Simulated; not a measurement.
# 2H-MoSe2 monolayer in a perpendicular field

What dipole does a perpendicular field induce in the 2H-MoSe2 monolayer, and does the gap follow? A positive field points along +c.

Main program and level: unnamed code; plane-wave DFT, r2SCAN-D4, built-in PAW, in the first sound run; inputs show where later runs differ.

The experiments to compare with:

“Electronic gap characterization at mesoscopic scale via scanning probe microscopy under ambient conditions” (2022, pmc:9359982) reports for MoSe2, by localized electric force microscopy (exfoliated monolayer on ITO glass, 300 K): band gap (electronic (quasiparticle) gap, monolayer) 2.22 ± 0.02 eV [monolayer on conducting ITO in ambient air; gap reduced by substrate screening].

**1. The structure**

The cell holds 3 atoms: 2 Se and 1 Mo. Cell: a = 3.320 Å, b = 3.320 Å, c = 21.531 Å, α = 90.0°, β = 90.0°, γ = 120.0°. Vacuum lies along c.

**2. Relaxing the slab**

The starting cell is a guess, so the in-plane lattice and the atoms are relaxed first, with the slab cut off from its images along the normal. The program lengthens the vector along the normal by itself, so c and the volume that it reports differ from the typed ones.

File input.yaml:

```yaml
crystal:
  lattice:
    - [3.32, 0.0, 0.0]
    - [-1.66, 2.8752043406, 0.0]
    - [0.0, 0.0, 21.5310636736]
  atoms:
    - { symbol: Se, position: [0.3333333333, 0.6666666667, 0.4180007145] }
    - { symbol: Mo, position: [0.0, 0.0, 0.5] }
    - { symbol: Se, position: [0.3333333333, 0.6666666667, 0.5819992855] }
  periodic: [true, true, false]
kpoints:
  mp_grid: { grid: [12, 12, 1] }
hamiltonian:
  xc: r2scan
  dispersion: d4
scf:
  occupations: { method: fermi_dirac, width: 0.05 }
  convergence: { dr2_threshold: 1.0e-09 }
relax:
  f_tol: 0.004
  max_steps: 90
  cell: {}
output:
  write_potential: true
  write_density: true
  volumetric_format: npy
```

Started as:

```bash
$ dft run input.yaml --threads 4 --pin off --max-ram 6144MiB --backend cpu --events-out ev --progress --plain --runs-dir out
```

Numbers of over 12 decimals in the logs are rounded to 6 here.

What it wrote:

```text
Warning: crystal.periodic: the lattice vector that does not repeat stood 0.000° off the slab's normal, 21.531 Å along it as the deck builds it. The run solves the slab on a vector along the normal, 30.862 Å long, with every atom where it was (on the deck's vector they left 18.00 Å outside them, and the widest stretch free of ions among them is 1.77 Å). A fractional position that the run reports is one of the run's ce [...]
Warning: relax.cell: scf.convergence.dr2_threshold = 1e-9 eV is looser than the 1.63854125025e-10 eV advised for a relaxation that steers and ends on the stress (1e-10 eV for each atom of the cell: 3, times the square of relax.cell.stress_2d_tol = 0.05 N/m over 13.5 Å (the atoms' height at the walk's start and 5 Å past either face), 3.695e-2 GPa, over a crystal's default 0.05). What an SCF threshold leaves in a stress goes as its square root, and in the free energy as the threshold itself, and one threshold admits the most on a small cell: [figures from the program's tests cut] Set scf.convergence.dr2_threshold to 1.63854125025e-10 eV or tighter. [rest of the remark cut]
crystal.periodic: the lattice vector that does not repeat stood 0.000° off the slab's normal, 21.531 Å along it as the deck builds it. The run solves the slab on a vector along the normal, 30.862 Å long, with every atom where it was (on the deck's vector they left 18.00 Å outside them, and the widest stretch free of ions among them is 1.77 Å). A fractional position that the run reports is one of the run's cell, which [...]
Engine: dft, x86_64-unknown-linux-gnu
Pseudopotentials: kind: paw
Pseudopotential: Se, paw, valence charge 16, recommended cutoff 500 eV (meta_gga), Se.paw
Pseudopotential: Mo, paw, valence charge 14, recommended cutoff 500 eV (meta_gga), Mo.paw
Functional definition: r2SCAN
  parameter k0 = 0.174
  parameter k1 = 0.065
  parameter a1 = 4.9479
  exchange = r2scan_x(k0 = k0, k1 = k1, a1 = a1)
  correlation = r2scan_c
Crystal: 3 atoms, lattice volume = 294.600 Å³
Basis set: ecut = 500 eV, 7397 PW (Γ), exchange–correlation on 100×100×960 points (64 copies of the dense FFT grid, shifted against one another)
Bands: 28, of which v1, the nominal top of the filled ones, is band 23 counted from 1 (22 counted from 0)
Symmetry: 12 space group operations
Space group: P-6m2 (ITA 187), of the structure as read, at distance tolerance 6.7e-5 Å
k-points: 19 of 144 (time reversal used)
Non-local potential: Se, projectors of the file, l = 0: 2, l = 1: 2, l = 2: 3, l = 3: 1
Non-local potential: Mo, projectors of the file, l = 0: 3, l = 1: 2, l = 2: 2, l = 3: 1
PAW form: soft (Blöchl's): semilocal exchange-correlation on the pseudo side does not see the compensation charge
PAW frozen core: Se, regenerated for the run's functional (the file was generated under x = pbe(κ = 0.804, μ = 0.219515), c = pbe(β = 0.066725))
PAW frozen core: Mo, regenerated for the run's functional (the file was generated under x = pbe(κ = 0.804, μ = 0.219515), c = pbe(β = 0.066725))
PAW one-centre angular grid: Se, 590 points (default); XC on 160 Gauss nodes
PAW one-centre angular grid: Mo, 590 points (default); XC on 160 Gauss nodes
Initial density: superposition of atomic densities (neutral atoms: chi_scale 0, normalization atom), corrected by the library's trained network
Initial wavefunctions: pseudopotential atomic-orbital guess
Functional: x = r2scan, c = r2scan; τ floored in thin density (d = 2e-4 eV/Å³)
SCF iter   1: F=—  HF=-15926.184923 eV  |F-HF|=—  |Δ(HF+E_count)|=         —  Δρ=7.31e-3  dr2=4.39e-1  dr2_τ=4.30e-2  ethr=1.77e-3  ⟨swp⟩=13.7  Hψ=3685  notcnv=0
preconditioner: auto → Resta (q_TF=auto, 2.002 Å⁻¹)  ε∞=2.2  [insulator: Δε(μ)=1.300 eV  Ē_g=8.498 eV  σ=0.050 eV  W_gap=1.00  n_scr=18 (ndim 8)  ℏωp=9.2 eV  f_vac=0.765  D(μ)=0.00/eV (n_scr^D=0)  ε∞_Penn≈2.2  vacuum switching on, ρ_ref=5.2e-3 e/Å³]
SCF iter   2: F=—  HF=-15926.292658 eV  |F-HF|=—  |Δ(HF+E_count)|=   1.08e-1  Δρ=1.06e-2  dr2=1.07e0  dr2_τ=7.74e-2  ethr=9.53e-4  ⟨swp⟩=4.6  Hψ=1276  notcnv=0  defer=2  recentre
SCF iter   3: F=—  HF=-15926.173136 eV  |F-HF|=—  |Δ(HF+E_count)|=   1.20e-1  Δρ=1.99e-3  dr2=9.23e-3  dr2_τ=2.78e-4  ethr=9.53e-4  ⟨swp⟩=3.3  Hψ=826  notcnv=0  defer=2
SCF iter   4: F=—  HF=-15926.178466 eV  |F-HF|=—  |Δ(HF+E_count)|=   5.33e-3  Δρ=4.37e-4  dr2=3.09e-4  dr2_τ=1.78e-4  ethr=2.01e-5  ⟨swp⟩=3.2  Hψ=1195  notcnv=0  defer=2
SCF iter   5: F=—  HF=-15926.178691 eV  |F-HF|=—  |Δ(HF+E_count)|=   2.25e-4  Δρ=1.61e-4  dr2=8.29e-5  dr2_τ=4.57e-6  ethr=6.71e-7  ⟨swp⟩=3.6  Hψ=1287  notcnv=0  defer=2
SCF iter   6: F=—  HF=-15926.178713 eV  |F-HF|=—  |Δ(HF+E_count)|=   2.16e-5  Δρ=4.63e-5  dr2=5.71e-6  dr2_τ=1.11e-6  ethr=1.80e-7  ⟨swp⟩=3.1  Hψ=937  notcnv=0  defer=2
SCF iter   7: F=—  HF=-15926.178713 eV  |F-HF|=—  |Δ(HF+E_count)|=   2.51e-7  Δρ=9.90e-6  dr2=1.87e-7  dr2_τ=1.68e-8  ethr=1.24e-8  ⟨swp⟩=3.9  Hψ=1189  notcnv=0  defer=2
SCF iter   8: F=—  HF=-15926.178761 eV  |F-HF|=—  |Δ(HF+E_count)|=   4.74e-5  Δρ=2.59e-6  dr2=1.41e-8  dr2_τ=1.35e-9  ethr=4.07e-10  ⟨swp⟩=3.3  Hψ=1054  notcnv=0  defer=2
SCF iter   9: F=—  HF=-15926.178761 eV  |F-HF|=—  |Δ(HF+E_count)|=   3.57e-9  Δρ=8.66e-7  dr2=1.80e-9  dr2_τ=4.00e-10  ethr=3.06e-11  ⟨swp⟩=3.0  Hψ=1114  notcnv=0  defer=2
SCF iter  10: F=-15926.178761 eV  HF=-15926.178761 eV  |F-HF|=9.82e-11  |Δ(HF+E_count)|=  6.66e-10  Δρ=2.69e-7  dr2=1.72e-10  dr2_τ=5.93e-11  ethr=2.17e-12  ⟨swp⟩=12.5  Hψ=3906  notcnv=0
SCF 1 converged in 10 iterations: F = -15926.178761 eV  dr2 = 1.72e-10
  greatest PAW one-centre occupation: 1.000 electrons in one spin orbital (limit 2), on the Se atom at site 2 (counted from 0), in its partial waves of l = 2
relax step   1: F+E_penalty+E_count = -15926.17876070 eV  Δ(F+E_penalty+E_count) = +0.000e0 eV  max|allowed force component| = 1.662e0 eV/Å  Δτ_max = 0.0000 Å  P = -2.313 N/m  Ω = 294.600 Å³  fix = [c, alpha, beta]  reactions: c -0.000 N/m  (10 SCF iters, accepted)
Crystal: 3 atoms, lattice volume = 295.786 Å³
Basis set: ecut = 500 eV, 7421 PW (Γ), exchange–correlation on 100×100×960 points (64 copies of the dense FFT grid, shifted against one another)
Initial density: handed on by an earlier stage of this run
Initial wavefunctions: those handed on with the density
iter 1 solved again at ethr=5.37e-4 eV; its pass at ethr=3.10e-3 eV (dr2=2.47e-1 eV) is discarded
SCF iter   1: F=—  HF=-15926.009367 eV  |F-HF|=—  |Δ(HF+E_count)|=         —  Δρ=7.29e-3  dr2=2.52e-1  dr2_τ=1.91e-1  ethr=5.37e-4  ⟨swp⟩=2.0  Hψ=3510  notcnv=0
[...]
SCF iter   7: F=—  HF=-15926.375047 eV  |F-HF|=—  |Δ(HF+E_count)|=   4.77e-5  Δρ=5.07e-6  dr2=2.11e-7  dr2_τ=1.36e-8  ethr=4.40e-9  ⟨swp⟩=3.3  Hψ=1034  notcnv=0  defer=2
SCF iter   8: F=—  HF=-15926.375047 eV  |F-HF|=—  |Δ(HF+E_count)|=   1.67e-7  Δρ=1.04e-6  dr2=3.70e-9  dr2_τ=3.13e-10  ethr=4.60e-10  ⟨swp⟩=2.9  Hψ=880  notcnv=0  defer=2
SCF iter   9: F=-15926.375047 eV  HF=-15926.375047 eV  |F-HF|=3.44e-10  |Δ(HF+E_count)|=   1.07e-8  Δρ=2.43e-7  dr2=3.60e-10  dr2_τ=8.24e-12  ethr=2.17e-12  ⟨swp⟩=13.6  Hψ=4196  notcnv=0
SCF 3 converged in 9 iterations: F = -15926.375047 eV  dr2 = 3.60e-10
  greatest PAW one-centre occupation: 1.000 electrons in one spin orbital (limit 2), on the Se atom at site 0 (counted from 0), in its partial waves of l = 2
relax step   3: F+E_penalty+E_count = -15926.37504734 eV  Δ(F+E_penalty+E_count) = -1.125e-1 eV  max|allowed force component| = 2.173e-1 eV/Å  Δτ_max = 0.0928 Å  P = -0.710 N/m  Ω = 295.178 Å³  energy of the carried Pulay correction = -2.020e-5 eV  fix = [c, alpha, beta]  reactions: c -0.000 N/m  (9 SCF iters, accepted)
[...]
relax step   4: F+E_penalty+E_count = -15926.37909797 eV  Δ(F+E_penalty+E_count) = -4.051e-3 eV  max|allowed force component| = 2.440e-2 eV/Å  Δτ_max = 0.0094 Å  P = -0.428 N/m  Ω = 293.923 Å³  energy of the carried Pulay correction = +2.373e-5 eV  fix = [c, alpha, beta]  reactions: c -0.000 N/m  (8 SCF iters, accepted)
[...]
relax step   5: F+E_penalty+E_count = -15926.37952658 eV  Δ(F+E_penalty+E_count) = -4.286e-4 eV  max|allowed force component| = 6.054e-2 eV/Å  Δτ_max = 0.0008 Å  P = +0.265 N/m  Ω = 291.761 Å³  energy of the carried Pulay correction = +9.985e-5 eV  fix = [c, alpha, beta]  reactions: c +0.000 N/m  (7 SCF iters, accepted)
[...]
relax step   6: F+E_penalty+E_count = -15926.37979467 eV  Δ(F+E_penalty+E_count) = -2.681e-4 eV  max|allowed force component| = 8.662e-3 eV/Å  Δτ_max = 0.0017 Å  P = -0.008 N/m  Ω = 292.451 Å³  energy of the carried Pulay correction = +7.549e-5 eV  fix = [c, alpha, beta]  reactions: c -0.000 N/m  (7 SCF iters, accepted)
[...]
relax step   7: F+E_penalty+E_count = -15926.37980494 eV  Δ(F+E_penalty+E_count) = -1.027e-5 eV  max|allowed force component| = 3.483e-4 eV/Å  Δτ_max = 0.0007 Å  P = -0.000 N/m  Ω = 292.352 Å³  energy of the carried Pulay correction = +7.899e-5 eV  fix = [c, alpha, beta]  reactions: c -0.000 N/m  (6 SCF iters, accepted)
Initial wavefunctions: pseudopotential atomic-orbital guess (no wavefunctions were taken with the density)
iter 1 solved again at ethr=2.51e-7 eV; its pass at ethr=3.10e-3 eV (dr2=1.16e-4 eV) is discarded
SCF iter   1: F=—  HF=-15926.379679 eV  |F-HF|=—  |Δ(HF+E_count)|=         —  Δρ=6.16e-6  dr2=1.29e-8  dr2_τ=1.18e-7  ethr=2.51e-7  ⟨swp⟩=6.5  Hψ=5891  notcnv=0
eigensolver tolerance schedule: the retry pair's looser diagonalisation over-reported the residual by 8944.58 of it (diagonalisation noise at 2.64 of the residual, at the tolerance the schedule requests for it); recorded, not acted on — ethr = c·dr2/N_el stays at c = 1.0e-1
preconditioner: auto → Resta (q_TF=auto, 2.005 Å⁻¹)  ε∞=2.1  [insulator: Δε(μ)=1.557 eV  Ē_g=8.846 eV  σ=0.050 eV  W_gap=1.00  n_scr=18 (ndim 8)  ℏωp=9.2 eV  f_vac=0.772  D(μ)=0.00/eV (n_scr^D=0)  ε∞_Penn≈2.1  vacuum switching on, ρ_ref=5.7e-3 e/Å³]
SCF iter   2: F=—  HF=-15926.379731 eV  |F-HF|=—  |Δ(HF+E_count)|=   5.16e-5  Δρ=2.77e-6  dr2=2.75e-9  dr2_τ=3.09e-9  ethr=2.81e-11  ⟨swp⟩=6.0  Hψ=1824  notcnv=0
SCF iter   3: F=—  HF=-15926.379731 eV  |F-HF|=—  |Δ(HF+E_count)|=   5.28e-9  Δρ=8.76e-7  dr2=3.75e-9  dr2_τ=5.49e-10  ethr=2.17e-12  ⟨swp⟩=18.8  Hψ=4675  notcnv=0
SCF iter   4: F=-15926.379731 eV  HF=-15926.379731 eV  |F-HF|=1.84e-10  |Δ(HF+E_count)|=  1.67e-10  Δρ=3.78e-7  dr2=3.22e-10  dr2_τ=9.11e-11  ethr=2.17e-12  ⟨swp⟩=8.4  Hψ=3327  notcnv=0
SCF 8 converged in 4 iterations: F = -15926.379731 eV  dr2 = 3.22e-10
relax step   8: F+E_penalty+E_count = -15926.37973054 eV  Δ(F+E_penalty+E_count) = +7.440e-5 eV  max|allowed force component| = 3.552e-4 eV/Å  Δτ_max = 0.0000 Å  P = -0.001 N/m  Ω = 292.352 Å³  fix = [c, alpha, beta]  reactions: c -0.000 N/m  stress off target by 8.18e-4 N/m on what of the cell is left free  SCF on the basis re-selected at this cell (its energy is not comparable with the rows above)  (4 SCF iters)
basis re-selected at this cell: Δ(F+E_penalty+E_count) = +7.440e-5 eV, ΔP = -0.000 N/m vs the last step (what re-selecting the basis moved, of the pressure what is left beyond the Pulay correction that the steps carried, after the strain that the cell walked since its last selection, with what the two solves' SCF thresholds leave and, on support functions, any second-order correction that the steps lacked; it is no m [...]
WARN: The output density's exchange-correlation potential varies sharply where the density is thin. Do not read a vacuum level from v_tot or v_xc, or from such a field of the output density. On a cell that repeats whose density bears no net charge and no dipole along the vacuum's axis use v_es (v_loc + v_h of the components); under efield.dipole_correction with no amplitude use v_es + v_field, which holds any externa [...]
SCF converged after 4 iterations
Free energy (F): -15926.379731 eV
Harris-Foulkes:  -15926.379731 eV  (|F-HF|=1.84e-10)
Internal energy: -15926.379731 eV  (E = F + TS)
E sigma→0 (E₀):  -15926.379731 eV
Fermi energy:    -4.771855 eV
--- Per-component energies (eV) ---
  E_band       = -1654.736065
  E_kinetic    = 678.645586
  E_local      = -127409.247406  (includes V_loc(G=0)·N_el)
  E_nonlocal   = -1047.570377
  E_hartree    = 63147.857159
  E_xc         = -375.670929
  E_vxc        = -468.617689  (∫ρ·V_xc dr)
  E_paw        = -7067.502568  (= ΣΔE_a)
  E_vpaw       = 268.840722  (= ΣTr[D̂ρ^β])
  E_aug_tail   = -0.000410  (compensation charges beyond the density's cutoff)
  E_vtau       = 27.501188  (kinetic-family band-sum trace: ∫τ·v_τ [+ j·A + Jᵃ·Aᵃ] dr)
  E_ewald      = 56151.190261
  E_disp       = -0.330303  (pairwise vdW)
  E_core_change = -3.750744  (= ΣΔE_core)
  E_smearing   = -0.000000  (= −TS)
  E_closure    = -0.000000  (closes the sum)
  Σ components = -15926.379731   (vs F -15926.379731, Δ=0.00e0)
--- Forces (eV/Å), atoms counted from 1 ---
  atom   1  Se    -0.00000000     0.00000000     0.00035517
  atom   2  Mo    -0.00000000     0.00000000     0.00000000
  atom   3  Se    -0.00000000     0.00000000    -0.00035517
  max |Σ_I F_I| component: 1.97e-17 eV/Å
--- 2D stress c σ (N/m, compression-positive) ---
       -0.000818       0.000000       0.000000
       -0.000000      -0.000818       0.000000
        0.000000       0.000000      -0.000000
  P = ½ c Tr σ = -0.0008 N/m
--- Band table (eV; the first three rows and the last of 19) ---
  k-point 0: bands = [... 19 lower, -7.4689, -6.8266, -6.8266, -5.7698, -2.5300, -2.5300, -2.2802, -2.2802, ... 1 higher]
  k-point 1: bands = [... 19 lower, -7.7641, -6.9882, -6.6456, -5.8067, -2.7676, -2.6703, -2.4294, -2.3773, ... 1 higher]
  k-point 2: bands = [... 19 lower, -7.4911, -7.3734, -6.6407, -5.9873, -3.2720, -2.9886, -2.7822, -2.0321, ... 1 higher]
  k-point 18: bands = [... 19 lower, -9.1397, -8.6193, -7.7980, -5.5525, -3.9957, -2.7155, -2.2627, -0.8519, ... 1 higher]
  the weakly bound empty levels are not read free of the cell's end (no_gap_told)
--- Relaxed structure (7 steps of the walk, 7 accepted, 1 SCFs on fresh bases) ---
  F+E_penalty+E_count = -15926.37973054 eV   max|allowed force component| = 3.552e-4 eV/Å   (the final SCF, on the basis selected at the relaxed cell)
  cell:  # Å, volume = 292.3520 Å³
    - [3.307309, -7.044901324213715e-19, 0]
    - [-1.653655, 2.864214, 0]
    - [0, 0, 30.862127]
  atoms:
    - { symbol: Se, position: [0.333333, 0.666667, 0.295181] }
    - { symbol: Mo, position: [0, -2.878355989888599e-17, 0.348827] }
    - { symbol: Se, position: [0.333333, 0.666667, 0.402472] }
```

It took 94 s on 4 threads of AMD EPYC 7R43, shared host; peak memory 1.2 GiB; 5.8 min of CPU time.

Relaxation path:

```
step  energy less that of the first step (eV)  largest force component (eV/Å)  volume (Å³)
   1                                   0.0000                          1.6625       294.60
   2                                  -0.0838                          1.5084       295.79
   3                                  -0.1963                          0.2173       295.18
   4                                  -0.2003                          0.0244       293.92
   5                                  -0.2008                          0.0605       291.76
   6                                  -0.2010                          0.0087       292.45
   7                                  -0.2010                          0.0003       292.35
  8*                                  -0.2010                          0.0004       292.35
```

Relaxation steps marked * repeat the geometry before them on a plane-wave basis chosen anew for their cell, so energy and pressure can jump there.

The run keeps the 12 symmetry operations that it works with, so distortions that break them were not tested.

```
cell as run  before  after  change
      a (Å)   3.320  3.307  -0.4 %
      b (Å)   3.320  3.307  -0.4 %
```

The atoms that moved most (Å, along periodic axes as changes of fractional coordinates times the final cell, across vacuum about the mean position):

```
atom     dx     dy      dz  length
 Se1  0.000  0.000   0.110   0.110
 Se3  0.000  0.000  -0.110   0.110
```

The relaxed structure:

```cif
data_structure
_symmetry_space_group_name_H-M 'P 1'
_symmetry_Int_Tables_number 1
_cell_length_a 3.3073
_cell_length_b 3.3073
_cell_length_c 30.8621
_cell_angle_alpha 90.000
_cell_angle_beta 90.000
_cell_angle_gamma 120.000
_cell_volume 292.35
loop_
_atom_site_label
_atom_site_type_symbol
_atom_site_fract_x
_atom_site_fract_y
_atom_site_fract_z
_atom_site_occupancy
Se1 Se 0.33333 0.66667 0.29518 1
Mo2 Mo 0.00000 0.00000 0.34883 1
Se3 Se 0.33333 0.66667 0.40247 1
```

The lattice constant a goes from 3.320 to 3.307 Å.

(Continued in part 2 of 4.)

[Logs are printed without paths, hosts, clocks, repeated set-up lines and the standing remarks that a program may print on its own settings, such as how far it seeks lower states.]

[Hosts, paths, dates, database ids (printed as entryN), source tags and the programs' standing remarks are cut or masked in the printed files.]

[Maps of the electrostatic potential energy from the program leave out the sawtooth potential of an applied field or a dipole correction, so their vacuum need not be flat; planar profiles and work functions include it.]
